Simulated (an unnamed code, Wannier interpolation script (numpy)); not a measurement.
# Strain and the Hall conductivities of MnPd

How sensitive is the Hall response of MnPd to the lattice?

Program: the unnamed code. Level of theory: PBE, plane waves, spinors with spin–orbit coupling; Wannier interpolation. Results are calculated unless marked as measured.

## 1. Starting point

Symmetry: P4/mmm, No. 123, tetragonal system. The conventional cell has a = 2.877 Å, b = 2.877 Å, c = 3.585 Å, α = 90.00°, β = 90.00°, γ = 90.00°. Nearest to Mn lie 8 Pd at 2.71 Å and 4 Mn at 2.88 Å. Pd has 8 Mn at 2.71 Å and 4 Pd at 2.88 Å nearest. Farther neighbours are not listed.

The cell is taken from the Crystallography Open Database. 

## 2. The state with spin–orbit coupling, the unnamed code

Without spin–orbit coupling the anomalous Hall conductivity of a collinear magnet vanishes, so the run uses two-component states. It also sets the energy scale for the windows of the Wannier step. With the coupling on, the direction of the moments lowers the symmetry and decides which components may be finite. A path through the zone is solved too, as a test for the model.

Starting order: parallel moments, majority spin along (0.00, 0.00, 1.00).

input.yaml reads:

```yaml
crystal:
  lattice:
    - [2.877, 0.0, 0.0]
    - [0.0, 2.877, 0.0]
    - [0.0, 0.0, 3.585]
  atoms:
    - { symbol: Mn, position: [0.0, 0.0, 0.0], spin: 3.5, spin_axis: [0.0, 0.0, 1.0] }
    - { symbol: Pd, position: [0.5, 0.5, 0.5] }
kpoints:
  mp_grid: { grid: [7, 7, 6] }
  band_path:
    path:
      - [0.0, 0.0, 0.0]
      - [0.0, 0.5, 0.0]
      - [0.5, 0.5, 0.0]
      - [0.0, 0.0, 0.0]
      - [0.0, 0.0, 0.5]
      - [0.0, 0.5, 0.5]
    npoints: 15
scf:
  occupations: { method: fermi_dirac, width: 0.05 }
  n_extra_bands: 21
  max_iter: 120
hamiltonian:
  xc: pbe
  pseudopotentials: { kind: nc_fr }
magnetization:
  noncollinear: true
  spin_orbit: true
basis:
  ecutwfc: 1040.0
output:
  write_bands: true
  eigenvalues: true
checkpoint:
  write: ck
```

The run is started by

```
$ dft run input.yaml --threads 2 --pin off --max-ram 5120MiB --backend cpu --events-out ev --progress --plain --runs-dir out
```

Numbers of over 12 decimals in the logs are rounded to 6 here.

Output:

```text
Warning: basis.ecutwfc = 1040 eV is below the records' recommended 1306.14654 eV, and the density's cutoff is lower with it unless basis.ecutrho_ratio is high enough to keep the records' density cutoff: compare with a run at a higher cutoff
scf.n_extra_bands = 21 over 33 filled bands (N_el = 33.0): the run solves 54 bands
Engine: dft, aarch64-unknown-linux-gnu
Pseudopotentials: kind: nc_fr
[...]
k-point 0: bands = [... 29 lower, 15.9380, 16.5467, 16.7382, 16.8833, 18.1332, 19.0279, 19.9840, 20.0112, ... 17 higher]
  k-point 1: bands = [... 29 lower, 15.9658, 16.4463, 16.4487, 16.5963, 17.9645, 18.6808, 19.5935, 19.7502, ... 17 higher]
  k-point 2: bands = [... 29 lower, 15.7960, 15.8791, 16.0922, 16.1827, 17.0915, 17.1026, 17.6145, 19.2412, ... 17 higher]
  k-point 39: bands = [... 29 lower, 16.2574, 16.3920, 16.4672, 16.8062, 17.7015, 19.7919, 20.3980, 22.6826, ... 17 higher]
[key lines of the parts left out:]
SCF converged after 13 iterations
Magnetization: |M| = 4.3896 μB,  M = (-0.0000, -0.0000, +4.3896) μB
Free energy (F): -6650.332959 eV
Fermi energy:    17.506221 eV
```

Elapsed: 53 s, on 2 threads of Arm Neoverse V2, shared host; peak memory 0.65 GiB; 1.8 min of CPU time.

Read from the output:

```
Fermi energy  : 17.51 eV
magnetization : 4.390 μB
```

The run ends ferromagnetic, in the typed pattern.

The cutoff lies under the one recommended for these potentials, to save time; total energies need not be converged at it.

## 3. Overlaps and projections

Hall sums need up to millions of k-points, far too many to solve directly. Wannier functions carry the Hamiltonian from a coarse mesh to any point. States in the frozen window are kept exactly on the mesh, and the wide outer window gives the s and p orbitals states to project on.

Trial orbitals: Mn 4s, Mn 4p, Mn 3d, Pd 5s, Pd 5p and Pd 4d (36 spinor functions). The windows are counted from the Fermi energy of the run before: outer to 41.2 eV above it, frozen to 3.0 eV.

input.yaml, the sections that differ from step 2:

```yaml
kpoints:
  mp_grid: { grid: [7, 7, 6] }
checkpoint:
  read: ck
  post_process_only: true
output:
  wannier:
    kmesh: [5, 5, 4]
    projections:
      - { species: Mn, l: s, shell: 4 }
      - { species: Mn, l: p, shell: 4 }
      - { species: Mn, l: d, shell: 3 }
      - { species: Pd, l: s, shell: 5 }
      - { species: Pd, l: p, shell: 5 }
      - { species: Pd, l: d, shell: 4 }
    seedname: w
    disentanglement: { window: [9.36, 58.71], frozen_window: [9.36, 20.51] }
# crystal, scf, hamiltonian, magnetization, basis: as in step 2
```

Output:

```text
[...]
Mn: the file doesn't list 4p, so it is added from the neutral free atom
Pd: the file doesn't list 5s, so it is added from the neutral free atom
Pd: the file doesn't list 5p, so it is added from the neutral free atom
[...]
Crystal: 2 atoms, lattice volume = 29.674 Å³
Basis set: ecut = 1040 eV, 2291 PW (Γ)
Bands: 54, of which v1, the nominal top of the filled ones, is band 33 counted from 1 (32 counted from 0)
[...]
--- Band table (eV; the first three rows and the last of 40) ---
  k-point 0: bands = [... 29 lower, 15.9380, 16.5467, 16.7382, 16.8833, 18.1332, 19.0279, 19.9840, 20.0112, ... 17 higher]
  k-point 1: bands = [... 29 lower, 15.9658, 16.4463, 16.4487, 16.5963, 17.9645, 18.6808, 19.5935, 19.7502, ... 17 higher]
  k-point 2: bands = [... 29 lower, 15.7960, 15.8791, 16.0922, 16.1827, 17.0915, 17.1026, 17.6145, 19.2412, ... 17 higher]
  k-point 39: bands = [... 29 lower, 16.2574, 16.3920, 16.4672, 16.8062, 17.7015, 19.7919, 20.3980, 22.6826, ... 17 higher]
[key lines of the parts left out:]
Magnetization: |M| = 4.3896 μB,  M = (-0.0000, +0.0000, +4.3896) μB
Free energy (F): -6650.332959 eV
Fermi energy:    17.506221 eV
```

It took 1.9 min on 2 threads; peak memory 1.4 GiB; 3.7 min of CPU time.

The run warns that some states missed the solver's threshold; the test on the path below shows whether that reached the model.

The run wrote the overlaps, projections and energies for the next step.

## 4. Interpolation on dense meshes

Now the model is summed over the zone. Several meshes show the convergence; the finer ones use the symmetry of the state to skip equivalent points.

A script picks the subspace from the projections, lowers the spread by a short descent, and takes spin and orbital operators from the orthonormalised projections. Pairs of states closer than 0.02 eV are damped in the spin and orbital sums (the key broadening serves the optics alone). Meshes are rounded to multiples of the Wannier mesh, and the results are averaged over the point group, which imposes its zeros and equalities. The tops of the windows are set anew from the energies on the Wannier mesh. The key l_leaves_out drops the listed p shells from the orbital operator. Vectors are given as (σ_yz, σ_zx, σ_xy). The axis is that of the majority spin, which the programs print as a positive magnetization (up less down electrons); the magnetic moment of electrons points against their spin, so papers that count along it give the other sign.

berry.in reads:

```
seed = w
model = projections
fermi_energy = 17.50622
temperature = 100
threads = 2
electrons = 17
moments = 0.000 0.000 3.690  -0.000 0.000 0.365
meshes = 15 15 12  35 35 28  55 55 44
reduce_mesh = true
outer_window = 9.36 57.70
frozen_window = 9.36 20.51
subspace_iterations = 15
spread_steps = 150
start = atomic
l_leaves_out = 2 5  # p shells of the metals
broadening = 0.1
plane = -0.5 -0.5 -0.0  1 0 0  0 1 0
plane_points = 61
node_window = 0.2
node_mesh = 14
tight_binding_limit = true
bands_file = bands.tsv
path = 0 0 0  0 0.5 0  0.5 0.5 0  0 0 0  0 0 0.5  0 0.5 0.5
check_window = 1.5
```

The run is started by

```
$ python berry.py berry.in
```

Output:

```text
Wannier interpolation of Berry-phase quantities

 bands 86, functions 36, k-points 100 (5 5 4), neighbours 6
 states in the outer window: 59 to 69; frozen: 20 to 24
 subspace: Omega_I = 25.4201 A^2 after 15 iterations; least singular value of the projections 4.83e-02; spread descent 45 steps; share on the trial orbitals 0.9896
 total spread 41.3508 A^2
   n      centre (A)                     spread (A^2)
   1    0.0000    0.0000    0.0000     1.4592
   2    0.0000    0.0000    0.0000     1.4837
   3    0.0000    0.0000    0.0000     1.7762
   4    0.0000    0.0000    0.0000     1.9162
   5    0.0000    0.0000    0.0000     1.7094
   6    0.0000    0.0000    0.0000     1.8589
[...]
sums are averaged over 16 operations of the point group (8 with time reversal)
 Fermi level of the model for 17 electrons at 100 K: 17.5001 eV (-6 meV from the typed one)

 bands on the path within 1.5 eV of the Fermi level: miss against the run's own, r.m.s. 17.1 meV, largest 147 meV (856 levels)
 model ready after 12 s

 anomalous Hall conductivity at the Fermi level (S/cm)
   mesh            T = 0: yz          zx          xy    |  T: yz          zx          xy       seconds   points summed
   15   15   12          0.0         0.0      -228.9  |         0.0         0.0      -500.4       3.7      2700
   35   35   28          0.0         0.0      -369.0  |         0.0         0.0      -352.7       5.1      4000
   55   55   44          0.0         0.0      -339.0  |         0.0         0.0      -349.7      15.8     12600
 mesh 15 15 12: spin Hall z:xy x:yz y:zx      21.6      57.4     -17.9; orbital     879.9     851.4    1286.8; Nernst   0.000   0.000  -2.647
 mesh 35 35 28: spin Hall z:xy x:yz y:zx      10.2     169.3     -84.9; orbital     826.5     786.4    1378.6; Nernst   0.000   0.000  -0.339
 mesh 55 55 44: spin Hall z:xy x:yz y:zx      22.0     167.8    -123.9; orbital     832.3     763.7    1296.4; Nernst   0.000   0.000  -0.473
 without the off-diagonal position elements, mesh 35 35 28, at T:         0.0         0.0      -349.7
 largest part removed by the averaging on the shifted mesh 15 15 12 (noise of model and mesh): ahc 891, shc 45, ohc 141

 at the Fermi level, T = 100 K: states below 17.000, density of states 0.754 /eV a cell
 anomalous Nernst conductivity yz zx xy (A/(m K)):     0.000     0.000    -0.473
 plasma energies xx yy zz (eV):    5.215    5.215    6.917
 spin moment of the model (muB):    0.000    0.000    4.389
 orbital moment about the atoms (muB):   0.0000   0.0000   0.0447
 spin Hall conductivity ((hbar/e) S/cm); rows current, columns field
   x         0.0        0.0        0.0
             0.0        0.0      167.8
             0.0      123.9        0.0
   y         0.0        0.0     -167.8
             0.0        0.0        0.0
          -123.9        0.0        0.0
   z         0.0       22.0        0.0
           -22.0        0.0        0.0
             0.0        0.0        0.0
 orbital (atom-centred) Hall conductivity ((hbar/e) S/cm); rows current, columns field
   x         0.0        0.0        0.0
             0.0        0.0      763.7
             0.0    -1296.4        0.0
   y         0.0        0.0     -763.7
             0.0        0.0        0.0
          1296.4        0.0        0.0
   z         0.0      832.3        0.0
          -832.3        0.0        0.0
             0.0        0.0        0.0
[...]
curvature map on 61 x 61 points: largest |Omega| x y z (A^2)        0.0        0.0        1.9

 touching points of neighbouring bands within 0.2 eV: 15 found (6 s; the search isn't exhaustive)
    k (fractional)              lower band  E-EF (eV)  Chern number
   0.4448  -0.3569   0.0000       16       0.012 line or unresolved
  -0.3569   0.4448   0.0000       16       0.012 line or unresolved
  -0.5000  -0.5000  -0.3397       17      -0.117       +1
  -0.5000  -0.1911   0.3939       16      -0.178 line or unresolved
  -0.1911  -0.5000   0.3939       16      -0.178 line or unresolved
   0.5000   0.1911  -0.3939       16      -0.178 line or unresolved
   0.1911   0.5000  -0.3939       16      -0.178 line or unresolved
  -0.1911  -0.5000  -0.3939       16      -0.178 line or unresolved
  -0.5000  -0.1911  -0.3939       16      -0.178 line or unresolved
  -0.5000   0.0000   0.4164       17      -0.041       +1
   0.0000  -0.5000   0.4164       17      -0.041       +1
   0.1911   0.5000   0.3939       16      -0.178 line or unresolved
   0.5000   0.1911   0.3939       16      -0.178 line or unresolved
   0.5000   0.0000  -0.4164       17      -0.041       -1
   0.0000   0.5000  -0.4164       17      -0.041       -1

 done after 51 s
```

It took 51 s on 2 threads; peak memory 0.43 GiB.

The model follows the run's bands within 1.5 eV of the Fermi energy to 17 meV r.m.s. and 147 meV at worst, inside the 50 and 400 meV that were set as limits.

On the meshes from coarse to fine the Hall conductivity along the spin axis at 100 K reads -500, -353 and -350 S/cm. The last step changes it by under 1 %.

On the meshes from coarse to fine the spin Hall component z:xy at 100 K reads 22, 10 and 22 (hbar/e) S/cm. The value is small, and the last step changes it by about 12.

T = 100 K, mesh [55, 55, 44]. Anomalous Hall conductivity, xy against shift of the Fermi energy, zero at the neutral filling:

```csv
shift of the Fermi energy (eV),"anomalous Hall conductivity, xy (S/cm)"
-1.50,-1094
-1.35,-2859
-1.20,-2324
-1.05,-1462
-0.95,-1197
-0.80,-278
-0.65,-242
-0.50,-221
-0.35,-378
-0.20,-333
-0.05,-323
0.00,-350
0.05,-366
0.20,-368
0.35,-408
0.50,-331
0.65,-403
0.80,274
0.95,-116
1.05,-467
1.20,-206
1.35,-156
1.50,-383
```

T = 100 K, mesh [55, 55, 44]. The spin Hall conductivity, z:xy by shift of the Fermi energy, zero at the neutral filling:

```csv
shift of the Fermi energy (eV),"spin Hall conductivity, z:xy ((hbar/e) S/cm)"
-1.50,574
-1.35,972
-1.20,843
-1.05,812
-0.95,922
-0.80,610
-0.65,276
-0.50,180
-0.35,74.8
-0.20,45.7
-0.05,23.4
0.00,22
0.05,15.6
0.20,16.2
0.35,20.2
0.50,17.4
0.65,33.3
0.80,312
0.95,185
1.05,68.7
1.20,50.8
1.35,35.5
1.50,25.7
```

## 5. The state with spin–orbit coupling, the unnamed code

The cell is changed (axial strain +0.040, counted from the unstrained cell), and the chain is run anew.

Starting order: parallel moments, majority spin along (0.00, 0.00, 1.00).

The cell differs from the one that the last finished run ended in (a 2.877 → 2.821 Å, b 2.877 → 2.821 Å, c 3.585 → 3.728 Å).

input.yaml, the sections that differ from step 3:

```yaml
crystal:
  lattice:
    - [2.8211306, 0.0, 0.0]
    - [0.0, 2.8211306, 0.0]
    - [0.0, 0.0, 3.7284]
  atoms:
    - { symbol: Mn, position: [0.0, 0.0, 0.0], spin: 3.5, spin_axis: [0.0, 0.0, 1.0] }
    - { symbol: Pd, position: [0.5, 0.5, 0.5] }
kpoints:
  mp_grid: { grid: [7, 7, 6] }
  band_path:
    path:
      - [0.0, 0.0, 0.0]
      - [0.0, 0.5, 0.0]
      - [0.5, 0.5, 0.0]
      - [0.0, 0.0, 0.0]
      - [0.0, 0.0, 0.5]
      - [0.0, 0.5, 0.5]
    npoints: 15
output:
  write_bands: true
  eigenvalues: true
checkpoint:
  write: ck
# scf, hamiltonian, magnetization, basis: as in step 3
```

The run is started by

```
$ dft run input.yaml --threads 2 --pin off --max-ram 5120MiB --backend cpu --events-out ev --progress --plain --runs-dir out
```

Output:

```text
[...]
Crystal: 2 atoms, lattice volume = 29.674 Å³
Basis set: ecut = 1040 eV, 2283 PW (Γ)
Bands: 54, of which v1, the nominal top of the filled ones, is band 33 counted from 1 (32 counted from 0)
Symmetry: 8 space group operations + 8 with time reversal
[...]
k-points: 40 of 294 (time reversal used)
[...]
k-point 0: bands = [... 29 lower, 16.1646, 16.5613, 16.7412, 16.8926, 17.9119, 18.8725, 19.9730, 20.0426, ... 17 higher]
  k-point 1: bands = [... 29 lower, 16.1795, 16.4814, 16.4830, 16.6412, 17.7714, 18.3756, 18.8919, 19.7492, ... 17 higher]
  k-point 2: bands = [... 29 lower, 15.8671, 15.9756, 16.2792, 16.2803, 16.5905, 16.6422, 17.4862, 19.2486, ... 17 higher]
  k-point 39: bands = [... 29 lower, 16.2721, 16.3989, 16.6653, 16.8831, 17.8058, 19.6621, 20.4522, 22.5841, ... 17 higher]
[key lines of the parts left out:]
SCF converged after 13 iterations
Magnetization: |M| = 4.3561 μB,  M = (-0.0000, +0.0000, +4.3561) μB
Free energy (F): -6650.278459 eV
Fermi energy:    17.367836 eV
```

Run time: 48 s. Hardware: 2 threads; peak memory 0.65 GiB.

Numbers from this step:

```
Fermi energy  : 17.37 eV
magnetization : 4.356 μB
```

The run ends ferromagnetic, in the typed pattern.

## 6. The Wannier set

The Wannier step is made anew for this run.

Trial orbitals: Mn 4s, Mn 4p, Mn 3d, Pd 5s, Pd 5p and Pd 4d (36 spinor functions). The windows are counted from the Fermi energy of the run before: outer to 41.2 eV above it, frozen to 3.0 eV.

input.yaml, the sections that differ from step 5:

```yaml
kpoints:
  mp_grid: { grid: [7, 7, 6] }
checkpoint:
  read: ck
  post_process_only: true
output:
  wannier:
    kmesh: [5, 5, 4]
    projections:
      - { species: Mn, l: s, shell: 4 }
      - { species: Mn, l: p, shell: 4 }
      - { species: Mn, l: d, shell: 3 }
      - { species: Pd, l: s, shell: 5 }
      - { species: Pd, l: p, shell: 5 }
      - { species: Pd, l: d, shell: 4 }
    seedname: w
    disentanglement: { window: [9.36, 58.57], frozen_window: [9.36, 20.37] }
# crystal, scf, hamiltonian, magnetization, basis: as in step 5
```

Output:

```text
[...]
Mn: the file doesn't list 4p, so it is added from the neutral free atom
Pd: the file doesn't list 5s, so it is added from the neutral free atom
Pd: the file doesn't list 5p, so it is added from the neutral free atom
[...]
Crystal: 2 atoms, lattice volume = 29.674 Å³
Basis set: ecut = 1040 eV, 2283 PW (Γ)
Bands: 54, of which v1, the nominal top of the filled ones, is band 33 counted from 1 (32 counted from 0)
[...]
--- Band table (eV; the first three rows and the last of 40) ---
  k-point 0: bands = [... 29 lower, 16.1646, 16.5613, 16.7412, 16.8926, 17.9119, 18.8725, 19.9730, 20.0426, ... 17 higher]
  k-point 1: bands = [... 29 lower, 16.1795, 16.4814, 16.4830, 16.6412, 17.7714, 18.3756, 18.8919, 19.7492, ... 17 higher]
  k-point 2: bands = [... 29 lower, 15.8671, 15.9756, 16.2792, 16.2803, 16.5905, 16.6422, 17.4862, 19.2486, ... 17 higher]
  k-point 39: bands = [... 29 lower, 16.2721, 16.3989, 16.6653, 16.8831, 17.8058, 19.6621, 20.4522, 22.5841, ... 17 higher]
[key lines of the parts left out:]
Magnetization: |M| = 4.3561 μB,  M = (+0.0000, +0.0000, +4.3561) μB
Free energy (F): -6650.278459 eV
Fermi energy:    17.367836 eV
```

The job ended after 1.7 min (2 threads; peak memory 1.4 GiB; 3.4 min of CPU time).

The run warns that some states missed the solver's threshold; the test on the path below shows whether that reached the model.

The run wrote the overlaps, projections and energies for the next step.

(Part 1 of 2 ends here.)

[Logs and program files are shortened in this print: banners, set-up blocks, solver, clock and traceback lines can be left out without a mark of their own.]

[Logs are printed without paths, hosts, clocks, repeated set-up lines and the standing remarks that a program may print on its own settings, such as how far it seeks lower states.]

[Hosts, paths, dates, database ids (printed as entryN), source tags and the programs' standing remarks are cut or masked in the printed files.]

[Where a cell is said to come from a database of computed structures, the database is the Materials Project.]

[Lattice constants of own cells that a recipe calls measured were typed without a cited source.]
